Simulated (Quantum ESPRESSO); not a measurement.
# TlCl: valence-band photoemission, part 7 of 20

Aim: the valence spectrum of TlCl from He I to hard X-rays, and which orbitals make each feature.

Quantum ESPRESSO 7.5; DFT, PBE, plane waves, ultrasoft GBRV pseudopotentials, scalar-relativistic (the session's first sound run).

So far. Step 5 (The base run: bands): The path shows a direct gap of 2.08 eV (valence top at X, conduction bottom at X). Step 6 (With spin–orbit coupling: self-consistent run): The run ends at a pressure of 1.10 GPa.

The database entry behind the starting cell differs from later determinations by our own check (0.1 to 0.3 % short, probably kX units), so it need not match the best structure at ambient conditions.

**8. Projected DOS and spectra**

Level of this step: DFT, PBE, plane waves, norm-conserving PseudoDojo pseudopotentials, with spin-orbit coupling (Quantum ESPRESSO).

projwfc.x splits the states by atom and shell, which the spectra need, since each shell has its own cross section.

projwfc.in reads:

```
&projwfc
  prefix = 'pes'
  outdir = './tmp'
  filpdos = 'pes'
  ngauss = 0
  degauss = 0.00588
  DeltaE = 0.05
  Emin = -22.13
  Emax = 17.87
/
```

On the command line:

```console
> OMP_NUM_THREADS=1 mpirun -n 4 projwfc.x -nk 4 -in projwfc.in > projwfc.out
```

Output:

```text
[banner, memory and clock lines left out]
Program PROJWFC v.7.5 starts

          URL

     ./tmp/pes.save/

     IMPORTANT: XC functional enforced from input :
     Exchange-correlation= PBE
                           (   1   4   3   4   0   0   0)
     Any further DFT definition will be discarded
     Please, verify this is what you really want

     G-vector sticks info

     Gaussian broadening (read from input): ngauss,degauss=   0    0.005880

     Calling projwave ....

  Problem Sizes
  natomwfc =           26
  nbnd     =           36
  nkstot   =           84
  npwx     =         3178
  nkb      =           68

     Atomic states used for projection
     (read from pseudopotential files):

     state #   1: atom   1 (Tl ), wfc  1 (l=2 j=2.5 m_j=-2.5)
     state #   2: atom   1 (Tl ), wfc  1 (l=2 j=2.5 m_j=-1.5)
     state #   3: atom   1 (Tl ), wfc  1 (l=2 j=2.5 m_j=-0.5)
     state #   4: atom   1 (Tl ), wfc  1 (l=2 j=2.5 m_j= 0.5)
     state #   5: atom   1 (Tl ), wfc  1 (l=2 j=2.5 m_j= 1.5)
     state #   6: atom   1 (Tl ), wfc  1 (l=2 j=2.5 m_j= 2.5)
     state #   7: atom   1 (Tl ), wfc  2 (l=2 j=1.5 m_j=-1.5)
     state #   8: atom   1 (Tl ), wfc  2 (l=2 j=1.5 m_j=-0.5)
     state #   9: atom   1 (Tl ), wfc  2 (l=2 j=1.5 m_j= 0.5)
     state #  10: atom   1 (Tl ), wfc  2 (l=2 j=1.5 m_j= 1.5)
     state #  11: atom   1 (Tl ), wfc  3 (l=0 j=0.5 m_j=-0.5)
     state #  12: atom   1 (Tl ), wfc  3 (l=0 j=0.5 m_j= 0.5)
     state #  13: atom   1 (Tl ), wfc  4 (l=1 j=1.5 m_j=-1.5)
     state #  14: atom   1 (Tl ), wfc  4 (l=1 j=1.5 m_j=-0.5)
     state #  15: atom   1 (Tl ), wfc  4 (l=1 j=1.5 m_j= 0.5)
     state #  16: atom   1 (Tl ), wfc  4 (l=1 j=1.5 m_j= 1.5)
     state #  17: atom   1 (Tl ), wfc  5 (l=1 j=0.5 m_j=-0.5)
     state #  18: atom   1 (Tl ), wfc  5 (l=1 j=0.5 m_j= 0.5)
     state #  19: atom   2 (Cl ), wfc  1 (l=0 j=0.5 m_j=-0.5)
     state #  20: atom   2 (Cl ), wfc  1 (l=0 j=0.5 m_j= 0.5)
     state #  21: atom   2 (Cl ), wfc  2 (l=1 j=1.5 m_j=-1.5)
     state #  22: atom   2 (Cl ), wfc  2 (l=1 j=1.5 m_j=-0.5)
     state #  23: atom   2 (Cl ), wfc  2 (l=1 j=1.5 m_j= 0.5)
     state #  24: atom   2 (Cl ), wfc  2 (l=1 j=1.5 m_j= 1.5)
     state #  25: atom   2 (Cl ), wfc  3 (l=1 j=0.5 m_j=-0.5)
     state #  26: atom   2 (Cl ), wfc  3 (l=1 j=0.5 m_j= 0.5)

 k =   0.0000000000  0.0000000000  0.0000000000
==== e(   1) =    -8.39702 eV ====
     psi = 0.455*[#  19]+0.455*[#  20]+0.045*[#  11]+0.045*[#  12]
    |psi|^2 = 1.000
==== e(   2) =    -8.39702 eV ====
     psi = 0.455*[#  19]+0.455*[#  20]+0.045*[#  11]+0.045*[#  12]
    |psi|^2 = 1.000
==== e(   3) =    -5.66308 eV ====
     psi = 0.249*[#   7]+0.249*[#   8]+0.249*[#   9]+0.249*[#  10]
    |psi|^2 = 1.000
==== e(   4) =    -5.66308 eV ====
     psi = 0.249*[#   7]+0.249*[#   8]+0.249*[#   9]+0.249*[#  10]
    |psi|^2 = 1.000
==== e(   5) =    -5.66308 eV ====
     psi = 0.249*[#   7]+0.249*[#   8]+0.249*[#   9]+0.249*[#  10]
    |psi|^2 = 1.000
==== e(   6) =    -5.66308 eV ====
     psi = 0.249*[#   7]+0.249*[#   8]+0.249*[#   9]+0.249*[#  10]
    |psi|^2 = 1.000
==== e(   7) =    -3.52510 eV ====
     psi = 0.249*[#   3]+0.249*[#   4]+0.208*[#   1]+0.208*[#   6]+0.042*[#   2]
          +0.042*[#   5]
    |psi|^2 = 1.000
==== e(   8) =    -3.52510 eV ====
     psi = 0.249*[#   3]+0.249*[#   4]+0.208*[#   1]+0.208*[#   6]+0.042*[#   2]
          +0.042*[#   5]
    |psi|^2 = 1.000
==== e(   9) =    -3.52510 eV ====
     psi = 0.249*[#   3]+0.249*[#   4]+0.208*[#   1]+0.208*[#   6]+0.042*[#   2]
          +0.042*[#   5]
    |psi|^2 = 1.000
==== e(  10) =    -3.52510 eV ====
     psi = 0.249*[#   3]+0.249*[#   4]+0.208*[#   1]+0.208*[#   6]+0.042*[#   2]
          +0.042*[#   5]
    |psi|^2 = 1.000
==== e(  11) =    -3.36263 eV ====
     psi = 0.417*[#   2]+0.417*[#   5]+0.083*[#   1]+0.083*[#   6]
    |psi|^2 = 1.000
==== e(  12) =    -3.36263 eV ====
     psi = 0.417*[#   2]+0.417*[#   5]+0.083*[#   1]+0.083*[#   6]
    |psi|^2 = 1.000
==== e(  13) =     0.87021 eV ====
     psi = 0.455*[#  11]+0.455*[#  12]+0.044*[#  19]+0.044*[#  20]
    |psi|^2 = 0.999
==== e(  14) =     0.87021 eV ====
     psi = 0.455*[#  11]+0.455*[#  12]+0.044*[#  19]+0.044*[#  20]
    |psi|^2 = 0.999
==== e(  15) =     3.72395 eV ====
     psi = 0.455*[#  25]+0.455*[#  26]+0.044*[#  17]+0.044*[#  18]
    |psi|^2 = 0.999
==== e(  16) =     3.72395 eV ====
     psi = 0.455*[#  25]+0.455*[#  26]+0.044*[#  17]+0.044*[#  18]
    |psi|^2 = 0.999
[...]
psi = 0.235*[#  21]+0.235*[#  22]+0.235*[#  23]+0.235*[#  24]+0.015*[#  13]
          +0.015*[#  14]+0.015*[#  15]+0.015*[#  16]
[...]
psi = 0.235*[#  21]+0.235*[#  22]+0.235*[#  23]+0.235*[#  24]+0.015*[#  13]
          +0.015*[#  14]+0.015*[#  15]+0.015*[#  16]
[...]
psi = 0.235*[#  21]+0.235*[#  22]+0.235*[#  23]+0.235*[#  24]+0.015*[#  13]
          +0.015*[#  14]+0.015*[#  15]+0.015*[#  16]
[...]
psi = 0.235*[#  21]+0.235*[#  22]+0.235*[#  23]+0.235*[#  24]+0.015*[#  13]
          +0.015*[#  14]+0.015*[#  15]+0.015*[#  16]
[...]
psi = 0.455*[#  17]+0.455*[#  18]+0.044*[#  25]+0.044*[#  26]
[...]
psi = 0.455*[#  17]+0.455*[#  18]+0.044*[#  25]+0.044*[#  26]
[...]
psi = 0.233*[#  13]+0.233*[#  14]+0.233*[#  15]+0.233*[#  16]+0.015*[#  21]
          +0.015*[#  22]+0.015*[#  23]+0.015*[#  24]
[...]
psi = 0.233*[#  13]+0.233*[#  14]+0.233*[#  15]+0.233*[#  16]+0.015*[#  21]
          +0.015*[#  22]+0.015*[#  23]+0.015*[#  24]
[...]
psi = 0.233*[#  13]+0.233*[#  14]+0.233*[#  15]+0.233*[#  16]+0.015*[#  21]
          +0.015*[#  22]+0.015*[#  23]+0.015*[#  24]
[...]
psi = 0.233*[#  13]+0.233*[#  14]+0.233*[#  15]+0.233*[#  16]+0.015*[#  21]
          +0.015*[#  22]+0.015*[#  23]+0.015*[#  24]
[...]
k =   0.0000000000  0.0000000000  0.0833333333
[...]
psi = 0.448*[#  19]+0.448*[#  20]+0.037*[#  11]+0.037*[#  12]+0.006*[#  13]
          +0.006*[#  14]+0.006*[#  15]+0.006*[#  16]+0.003*[#  17]+0.003*[#  18]

[...]
psi = 0.448*[#  19]+0.448*[#  20]+0.037*[#  11]+0.037*[#  12]+0.006*[#  13]
          +0.006*[#  14]+0.006*[#  15]+0.006*[#  16]+0.003*[#  17]+0.003*[#  18]

[...]
psi = 0.249*[#   7]+0.249*[#   8]+0.249*[#   9]+0.249*[#  10]
[...]
psi = 0.249*[#   7]+0.249*[#   8]+0.249*[#   9]+0.249*[#  10]
[...]
psi = 0.249*[#   3]+0.249*[#   4]+0.208*[#   1]+0.208*[#   6]+0.042*[#   2]
          +0.042*[#   5]
[...]
+0.002*[#  18]
[...]
+0.002*[#  18]
[...]
+0.001*[#  19]+0.001*[#  20]
[...]
+0.001*[#  19]+0.001*[#  20]
[...]
+0.012*[#  14]+0.012*[#  15]+0.012*[#  16]
[...]
+0.012*[#  14]+0.012*[#  15]+0.012*[#  16]
[...]
+0.011*[#  22]+0.011*[#  23]+0.011*[#  24]
[...]
+0.011*[#  22]+0.011*[#  23]+0.011*[#  24]
[...]
psi = 0.002*[#  17]+0.002*[#  18]
[...]
psi = 0.002*[#  17]+0.002*[#  18]
[...]
k =   0.0000000000  0.0000000000  0.2500000000
[...]
k =   0.0000000000  0.0000000000  0.3333333333
[...]
k =   0.0000000000  0.0000000000  0.4166666667
[...]
+0.003*[#   3]+0.003*[#   4]+0.003*[#   1]+0.003*[#   6]
[...]
+0.003*[#   3]+0.003*[#   4]+0.003*[#   1]+0.003*[#   6]
[...]
+0.001*[#  11]+0.001*[#  12]
[...]
+0.001*[#  11]+0.001*[#  12]
[...]
k =   0.0000000000  0.0000000000 -0.5000000000
[...]
+0.003*[#   1]+0.003*[#   6]
[...]
+0.003*[#   1]+0.003*[#   6]
[...]
k =   0.0000000000  0.0833333333  0.0833333333
[...]
+0.005*[#  15]+0.005*[#  16]
[...]
+0.005*[#  15]+0.005*[#  16]
[...]
+0.005*[#  17]+0.005*[#  18]
[...]
+0.005*[#  17]+0.005*[#  18]
[...]
+0.004*[#  19]+0.004*[#  20]
[...]
+0.004*[#  19]+0.004*[#  20]
[...]
+0.002*[#  11]+0.002*[#  12]+0.001*[#  25]+0.001*[#  26]
[...]
+0.002*[#  11]+0.002*[#  12]+0.001*[#  25]+0.001*[#  26]
[...]
k =   0.0000000000  0.0833333333  0.1666666667
[...]
+0.002*[#  23]+0.002*[#  24]+0.001*[#  19]+0.001*[#  20]
[...]
+0.002*[#  23]+0.002*[#  24]+0.001*[#  19]+0.001*[#  20]
[...]
k =   0.0000000000  0.0833333333  0.2500000000
[...]
k =   0.0000000000  0.0833333333  0.3333333333
[...]
k =   0.0000000000  0.0833333333  0.4166666667
[...]
k =   0.0000000000  0.0833333333 -0.5000000000
[...]
+0.006*[#  15]+0.006*[#  16]+0.004*[#  19]+0.004*[#  20]
[...]
+0.006*[#  15]+0.006*[#  16]+0.004*[#  19]+0.004*[#  20]
[...]
+0.010*[#  23]+0.010*[#  24]+0.006*[#  25]+0.006*[#  26]
[...]
+0.010*[#  23]+0.010*[#  24]+0.006*[#  25]+0.006*[#  26]
[...]
+0.001*[#  23]+0.001*[#  24]+0.001*[#  25]+0.001*[#  26]
[...]
+0.001*[#  23]+0.001*[#  24]+0.001*[#  25]+0.001*[#  26]
[...]
k =   0.0000000000  0.1666666667  0.1666666667
[...]
psi = 0.005*[#  13]+0.005*[#  
[... cut ...]
[...]
psi = 0.002*[#  13]+0.002*[#  14]+0.002*[#  15]+0.002*[#  16]
[...]
psi = 0.002*[#  13]+0.002*[#  14]+0.002*[#  15]+0.002*[#  16]
[...]
+0.002*[#  23]+0.002*[#  24]
[...]
k =   0.2500000000  0.4166666667 -0.5000000000
[...]
psi = 0.249*[#   7]+0.249*[#   8]+0.249*[#   9]+0.249*[#  10]
[...]
psi = 0.249*[#   7]+0.249*[#   8]+0.249*[#   9]+0.249*[#  10]
[...]
+0.001*[#  20]
[...]
+0.001*[#  20]
[...]
+0.001*[#   5]
[...]
+0.001*[#   5]
[...]
+0.003*[#  11]+0.003*[#  12]+0.002*[#  25]+0.002*[#  26]
[...]
+0.003*[#  11]+0.003*[#  12]+0.002*[#  25]+0.002*[#  26]
[...]
+0.002*[#  19]+0.002*[#  20]
[...]
+0.002*[#  19]+0.002*[#  20]
[...]
+0.008*[#  21]+0.008*[#  22]+0.008*[#  23]+0.008*[#  24]
[...]
+0.008*[#  21]+0.008*[#  22]+0.008*[#  23]+0.008*[#  24]
[...]
+0.002*[#  23]+0.002*[#  24]
[...]
+0.002*[#  23]+0.002*[#  24]
[...]
+0.002*[#  18]
[...]
+0.002*[#  18]
[...]
psi = 0.002*[#  13]+0.002*[#  14]+0.002*[#  15]+0.002*[#  16]
[...]
psi = 0.002*[#  13]+0.002*[#  14]+0.002*[#  15]+0.002*[#  16]
[...]
k =   0.2500000000 -0.5000000000 -0.5000000000
[...]
psi = 0.249*[#   7]+0.249*[#   8]+0.249*[#   9]+0.249*[#  10]
[...]
psi = 0.249*[#   7]+0.249*[#   8]+0.249*[#   9]+0.249*[#  10]
[...]
+0.006*[#  20]
[...]
+0.006*[#  20]
[...]
+0.005*[#  26]+0.002*[#  19]+0.002*[#  20]
[...]
+0.005*[#  26]+0.002*[#  19]+0.002*[#  20]
[...]
+0.042*[#   5]+0.001*[#  19]+0.001*[#  20]
[...]
+0.042*[#   5]+0.001*[#  19]+0.001*[#  20]
[...]
+0.009*[#  14]+0.009*[#  15]+0.009*[#  16]
[...]
+0.009*[#  14]+0.009*[#  15]+0.009*[#  16]
[...]
+0.002*[#  11]+0.002*[#  12]+0.001*[#   3]+0.001*[#   4]
[...]
+0.066*[#  18]+0.017*[#  13]+0.017*[#  14]+0.017*[#  15]+0.017*[#  16]
          +0.002*[#  11]+0.002*[#  12]+0.001*[#   3]+0.001*[#   4]
[...]
+0.061*[#  24]+0.043*[#  13]+0.043*[#  14]+0.043*[#  15]+0.043*[#  16]
          +0.004*[#   2]+0.004*[#   5]+0.001*[#   1]+0.001*[#   6]
[...]
psi = 0.287*[#  25]+0.287*[#  26]+0.061*[#  21]+0.061*[#  22]+0.061*[#  23]
          +0.061*[#  24]+0.043*[#  13]+0.043*[#  14]+0.043*[#  15]+0.043*[#  16]
          +0.004*[#   2]+0.004*[#   5]+0.001*[#   1]+0.001*[#   6]
    |psi|^2 = 0.998
==== e(  19) =     3.81921 eV ====
     psi = 0.171*[#  21]+0.171*[#  22]+0.171*[#  23]+0.171*[#  24]+0.150*[#  25]
          +0.150*[#  26]+0.001*[#   2]+0.001*[#   5]
    |psi|^2 = 0.993
==== e(  20) =     3.81921 eV ====
     psi = 0.171*[#  21]+0.171*[#  22]+0.171*[#  23]+0.171*[#  24]+0.150*[#  25]
          +0.150*[#  26]+0.001*[#   2]+0.001*[#   5]
    |psi|^2 = 0.993
==== e(  21) =     8.36818 eV ====
     psi = 0.371*[#  17]+0.371*[#  18]+0.043*[#  21]+0.043*[#  22]+0.043*[#  23]
          +0.043*[#  24]+0.011*[#  13]+0.011*[#  14]+0.011*[#  15]+0.011*[#  16]
          +0.004*[#  11]+0.004*[#  12]
    |psi|^2 = 0.967
==== e(  22) =     8.36818 eV ====
     psi = 0.371*[#  17]+0.371*[#  18]+0.043*[#  21]+0.043*[#  22]+0.043*[#  23]
          +0.043*[#  24]+0.011*[#  13]+0.011*[#  14]+0.011*[#  15]+0.011*[#  16]
          +0.004*[#  11]+0.004*[#  12]
    |psi|^2 = 0.967
==== e(  23) =     9.41189 eV ====
     psi = 0.197*[#  13]+0.197*[#  14]+0.197*[#  15]+0.197*[#  16]+0.053*[#  25]
          +0.053*[#  26]+0.014*[#  21]+0.014*[#  22]+0.014*[#  23]+0.014*[#  24]

    |psi|^2 = 0.946
==== e(  24) =     9.41189 eV ====
     psi = 0.197*[#  13]+0.197*[#  14]+0.197*[#  15]+0.197*[#  16]+0.053*[#  25]
          +0.053*[#  26]+0.014*[#  21]+0.014*[#  22]+0.014*[#  23]+0.014*[#  24]

    |psi|^2 = 0.946
==== e(  25) =    10.37927 eV ====
     psi = 0.203*[#  13]+0.203*[#  14]+0.203*[#  15]+0.203*[#  16]+0.037*[#  17]
          +0.037*[#  18]+0.030*[#  11]+0.030*[#  12]+0.004*[#  21]+0.004*[#  22]
          +0.004*[#  23]+0.004*[#  24]
    |psi|^2 = 0.962
==== e(  26) =    10.37927 eV ====
```

Run time: 1.6 s. Hardware: 4 MPI ranks of Arm Neoverse V1, shared host.

This step gave:

```
gap from the DOS mesh                          : 1.609 eV
share of occupied states in no projected shell : 0.0016 of the occupied states in the window
```

Side by side:

```
                  quantity  this run  base run  difference
gap from the DOS mesh (eV)     1.609     2.083      -0.474
```

The two runs differ clearly in the gap from the DOS mesh: 1.61 eV against 2.08 eV.

(Part 7 of 20 ends here.)

[Logs are printed without paths, hosts, clocks, repeated set-up lines and the standing remarks that a program may print on its own settings, such as how far it seeks lower states.]

[Hosts, paths, dates, database ids (printed as entryN), source tags and the programs' standing remarks are cut or masked in the printed files.]

[Maps of the electrostatic potential energy from the unnamed code leave out the sawtooth potential of an applied field or a dipole correction, so their vacuum need not be flat; work functions include it.]

[Peak lists hold at most the 14 tallest peaks of each spectrum; further lines can be left out.]
